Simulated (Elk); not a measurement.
# Te2Pt (Moncheite): what the settings do to the optical spectrum

How far do the settings move the optical read-outs of Te2Pt (Moncheite)? The cell comes from an older database entry, whose edges can differ from later determinations, mostly by under a per cent.

Main program and level: Elk 11.2.3 (patched build); DFT, PBE, all-electron APW+lo, Dirac cores, scalar-relativistic bands, independent-particle optical response without local fields.

The database entry behind the starting cell differs from later determinations by our own check (about 0.4 % short, ideal inner coordinate), so it need not match the best structure at ambient conditions.

## Step 1: The structure

Symmetry: P-3m1, No. 164, trigonal system. The conventional cell has a = 4.010 Å, b = 4.010 Å, c = 5.201 Å, α = 90.00°, β = 90.00°, γ = 120.00°. Nearest to Pt lie 6 Te at 2.66 Å. Nearest to Te lie 3 Pt at 2.66 Å. Farther neighbours and most contacts between anions are not listed.

## Step 2: Ground state

First the ground state: is it a metal or has it a gap?

This step: DFT, PBE, all-electron APW+lo, Dirac cores, scalar-relativistic bands, ground state (Elk 11.2.3 (patched build)).

elk.in

```
tasks
  0
  120

xctype
  20

nempty
  8

lorbcnd
  .true.

rgkmax
  7.0

swidth
  0.0018375

maxscl
  100

epsengy
  1e-05

sppath
  './'

avec
  7.577801759776 0.000000000000 0.000000000000
  -3.788900879888 6.562568828808 0.000000000000
  0.000000000000 0.000000000000 9.828465574179

atoms
  2
  'Pt.in'
  1
  0.000000000000 0.000000000000 0.000000000000   0.000 0.000 0.000
  'Te.in'
  2
  0.666666666667 0.333333333333 0.750000000000   0.000 0.000 0.000
  0.333333333333 0.666666666667 0.250000000000   0.000 0.000 0.000

ngridk
  6 6 4

vkloff
  0.2500 0.5000 0.6250
```

On the command line:

```sh
OMP_NUM_THREADS=2 elk
```

Numbers of over 12 decimals in the logs are rounded to 6 here.

What it wrote:

```text
┌─────────────────────────┐
│ Elk code version 11.2.3 │
└─────────────────────────┘

All units are atomic (Hartree, Bohr, etc.)

┌─────────────────────────────────────────────────┐
│ Ground-state run starting from atomic densities │
└─────────────────────────────────────────────────┘

Lattice vectors :
   7.577801760       0.000000000       0.000000000
  -3.788900880       6.562568829       0.000000000
   0.000000000       0.000000000       9.828465574

Reciprocal lattice vectors :
  0.8291567273      0.4787138597      -0.000000000
[...]
species : 2 (Te)
   atom 1                    :    49.32518633     (  0.1276577870E-02)
   atom 2                    :    49.32518633     (  0.1276577870E-02)
 total in muffin-tins        :    175.5960446
 total calculated charge     :    181.9957487
 total charge                :    182.0000000
 error                       :   0.4251305222E-02

┌──────────────────────────────┐
│ Self-consistent loop stopped │
└──────────────────────────────┘

Warning : core states of species 1 leak from the muffin-tin :   0.5173453069E-03

Warning : core states of species 2 leak from the muffin-tin :   0.1276577870E-02

Wrote STATE.OUT
[key lines of the parts left out:]
total energy                :     -32040.542740262
```

Wall time 2.3 min (2 threads of AMD EPYC 7R43, shared host); peak memory 0.16 GiB.

Read-outs, printed or worked out from the files:

| Quantity | Value |
| --- | --- |
| total energy | -32041 Ha |
| Fermi energy | 8.764 eV |
| DOS at the Fermi level | 1.480 states/eV/cell |

There are states at the Fermi level within the smearing, so the occupations stay smeared and the carriers get a Drude term.

## Step 3: Independent particles

The spectrum is a sum over vertical transitions between filled and empty bands at the fixed density, so many empty bands are needed.

This step: DFT, PBE, all-electron APW+lo, Dirac cores, scalar-relativistic bands, independent-particle optical response without local fields (Elk 11.2.3 (patched build)).

elk.in: that of step 2 with these lines changed.

```diff
@@ -1,4 +1,10 @@
 tasks
-  0
-  120
+  121
+
+optcomp
+  1 1
+  3 3
+
+intraband
+  .true.
 
@@ -17,9 +23,7 @@
 swidth
-  0.0018375
+  0.0055124
 
-maxscl
-  100
-
-epsengy
-  1e-05
+wplot
+  400 100 0
+  0.0 1.10248
```

On the command line:

```sh
OMP_NUM_THREADS=2 elk
```

What it wrote:

```text
┌─────────────────────────────────┐
│ Elk code version 11.2.3 started │
└─────────────────────────────────┘

Info(readinput): the functional depends on the density's gradient
 muffin-tin radial points multiplied by    2.00000
 (not where nrmtscf is given)

┌────────────────────┐
│ Current task : 121 │
└────────────────────┘
Info(checkmt): changed muffin-tin radius of species 1 (Pt) from   2.8000 to   2.5759
Info(checkmt): changed muffin-tin radius of species 2 (Te) from   2.6000 to   2.3919

Info(dielectric):
 dielectric tensor written to EPSILON_ij.OUT
 optical conductivity written to SIGMA_ij.OUT
 plasma frequency written to PLASMA_ij.OUT
 for components
  i = 1, j = 1
  i = 3, j = 3

┌──────────────────┐
│ Elk code stopped │
└──────────────────┘
```

It took 3.4 s on 2 threads; peak memory 0.04 GiB.

This step gave:

* Drude plasma energy, first axis: 4.716 eV

Sum at mesh points, not converged in k. Table of Im ε by photon energy; read off at these points:

```
photon energy (eV)  E ∥ x  E ∥ z
              0.50   57.8   48.8
              0.68   62.3   37.5
              1.00   33.3   19.7
              1.50   34.8   22.9
              1.58   35.3   23.0
              2.00   31.1   25.2
              2.10   30.1   25.8
              2.50   17.4   17.8
              3.00   10.5   12.3
              3.50   7.47   9.45
              4.00   7.52   6.82
              4.50   7.59   8.68
              5.00   7.04   6.78
              5.50   7.55   5.90
              6.00   6.69   6.09
              6.50   6.07   4.92
              7.00   6.00   3.65
              7.50   4.87   3.18
              8.00   3.68   3.78
              8.50   3.43   4.61
              9.00   3.17   3.70
              9.50   3.37   4.13
             10.00   3.73   3.83
             10.50   3.22   3.14
             11.00   3.00   2.83
             11.50   2.36   2.47
             12.00   2.05   2.28
             12.50   1.86   2.10
             13.00   1.76   2.07
             13.50   1.51   1.90
             14.00   1.41   1.63
             14.50   1.28   1.53
             15.00   1.11   1.35
             15.50   1.10   1.27
             16.00  0.941   1.22
             16.50  0.865   1.07
             17.00  0.750  0.901
             17.50  0.662  0.873
             18.00  0.626  0.798
             18.50  0.571  0.723
             19.00  0.528  0.635
             19.50  0.489  0.597
             20.00  0.531  0.541
             20.50  0.498  0.572
```

## Step 4: Ground state for the next step

The same ground state, with the settings of the next step.

This step: DFT, PBE, all-electron APW+lo, Dirac cores, scalar-relativistic bands, ground state (Elk 11.2.3 (patched build)).

elk.in: that of step 3 with these lines changed.

```diff
@@ -1,10 +1,4 @@
 tasks
-  121
-
-optcomp
-  1 1
-  3 3
-
-intraband
-  .true.
+  1
+  120
 
@@ -23,7 +17,9 @@
 swidth
-  0.0055124
+  0.0018375
 
-wplot
-  400 100 0
-  0.0 1.10248
+maxscl
+  100
+
+epsengy
+  1e-05
 
@@ -48,3 +44,3 @@
 ngridk
-  6 6 4
+  4 4 3
```

On the command line:

```sh
OMP_NUM_THREADS=2 elk
```

What it wrote:

```text
:    -0.32443622088401E-03
 total energy                :     -32040.557937798

Density of states at Fermi energy :    27.86069154
 (states/Hartree/unit cell)

Estimated indirect band gap :   0.4028034566E-02
 from k-point 44 to k-point 1
Estimated direct band gap   :   0.2953233295E-01
 at k-point 46

Charges :
 core                        :    120.0000000
 valence                     :    62.00000000
 interstitial                :    6.402236618
 muffin-tins (core leakage)
  species : 1 (Pt)
[...]
species : 2 (Te)
   atom 1                    :    49.32352324     (  0.1276353821E-02)
   atom 2                    :    49.32352324     (  0.1276353821E-02)
 total in muffin-tins        :    175.5950341
 total calculated charge     :    181.9957485
 total charge                :    182.0000000
 error                       :   0.4251461421E-02

┌──────────────────────────────┐
│ Self-consistent loop stopped │
└──────────────────────────────┘

Warning : core states of species 1 leak from the muffin-tin :   0.5177292169E-03

Warning : core states of species 2 leak from the muffin-tin :   0.1276353821E-02

Wrote STATE.OUT
[key lines of the parts left out:]
total energy                :     -32040.542492004
```

It took 36 s on 2 threads; peak memory 0.12 GiB; 68 s of CPU time.

Read-outs, printed or worked out from the files:

| Property | Result |
| --- | --- |
| Fermi energy | 8.734 eV |
| DOS at the Fermi level | 1.036 states/eV/cell |

## Step 5: Coarser mesh, 4×4×3

A change of the response mesh tests the sum over the zone.

This step: DFT, PBE, all-electron APW+lo, Dirac cores, scalar-relativistic bands, independent-particle optical response without local fields (Elk 11.2.3 (patched build)).

elk.in: that of step 4 with these lines changed.

```diff
@@ -1,4 +1,10 @@
 tasks
-  1
-  120
+  121
+
+optcomp
+  1 1
+  3 3
+
+intraband
+  .true.
 
@@ -17,9 +23,7 @@
 swidth
-  0.0018375
+  0.0055124
 
-maxscl
-  100
-
-epsengy
-  1e-05
+wplot
+  400 100 0
+  0.0 1.10248
```

On the command line:

```sh
OMP_NUM_THREADS=2 elk
```

What it wrote:

```text
┌─────────────────────────────────┐
│ Elk code version 11.2.3 started │
└─────────────────────────────────┘

Info(readinput): the functional depends on the density's gradient
 muffin-tin radial points multiplied by    2.00000
 (not where nrmtscf is given)

┌────────────────────┐
│ Current task : 121 │
└────────────────────┘
Info(checkmt): changed muffin-tin radius of species 1 (Pt) from   2.8000 to   2.5759
Info(checkmt): changed muffin-tin radius of species 2 (Te) from   2.6000 to   2.3919

Info(dielectric):
 dielectric tensor written to EPSILON_ij.OUT
 optical conductivity written to SIGMA_ij.OUT
 plasma frequency written to PLASMA_ij.OUT
 for components
  i = 1, j = 1
  i = 3, j = 3

┌──────────────────┐
│ Elk code stopped │
└──────────────────┘
```

The job ended after 1.9 s (2 threads; peak memory 0.04 GiB; 4.9 s of CPU time).

This step gave:

* Drude plasma energy, first axis: 5.395 eV

The sum runs over mesh points 0.45 Å⁻¹ apart with no interpolation, so peaks are partly noise of the mesh, and the Drude plasma energy, a sum over the Fermi surface, isn't converged.

The Im ε, E ∥ x has structure finer than the step of the table below, so its rows give means over 1 eV, whole bins alone (the curve runs from 0.3 to 20.6 eV). Peaks (eV: height): coarser mesh, 4×4×3 1.5: 33.3.

The runs together, line E ∥ x. The Im ε, E ∥ x by photon energy; means over each step:

```
photon energy (eV)  base run  coarser mesh, 4×4×3
                 1      41.6                 24.1
                 2      28.7                 27.0
                 3      11.3                 11.7
                 4      7.64                 7.49
                 5      7.45                 6.86
                 6      6.88                 7.54
                 7      5.94                 5.89
                 8      3.93                 3.90
                 9      3.31                 3.20
                10      3.49                 3.56
                11      2.86                 2.77
                12      2.09                 2.12
                13      1.72                 1.70
                14      1.38                 1.50
                15      1.15                 1.12
                16     0.955                0.897
                17     0.752                0.765
                18     0.616                0.634
                19     0.533                0.535
                20     0.513                0.522
```

The Drude plasma energy along the first axis goes from 4.72 to 5.39 eV, in 27 % of the base run's time with the bands' step included (this step alone took 1.9 s, against 3.4 s). Some of the saving comes from restarting its ground state from the converged density.

## Step 6: What came out

```
Drude plasma energy, first axis : 4.72 eV
```

In words: The Drude plasma energy along the first axis moves in “coarser mesh, 4×4×3” (+14 %). Along x the bare Drude plasma energy is 4.7 eV; Re ε first rises through zero at 1.08 eV, far lower, because interband transitions screen the carriers. Im ε is 31 there, so the loss peak at that energy is weak. The carriers' damping of 0.15 eV is typed, not computed; at 0.8 eV the carriers give 13 % of Im ε along the first axis; the rest comes from the sum over bands, which at low energy also holds close bands and the noise of the mesh. Spin-orbit coupling is left out although heavy atoms are present. The curves end at 21 eV, about where the summed bands run out. In the base run the sum runs over mesh points 0.30 Å⁻¹ apart with no interpolation, so peaks are partly noise of the mesh, and the Drude plasma energy, a sum over the Fermi surface, isn't converged.

[Machine, clock and banner lines and Python warnings are left out of the logs.]

[Logs are printed without paths, hosts, clocks, repeated set-up lines and the standing remarks that a program may print on its own settings, such as how far it seeks lower states.]

[Hosts, paths, dates, database ids (printed as entryN), source tags and the programs' standing remarks are cut or masked in the printed files.]
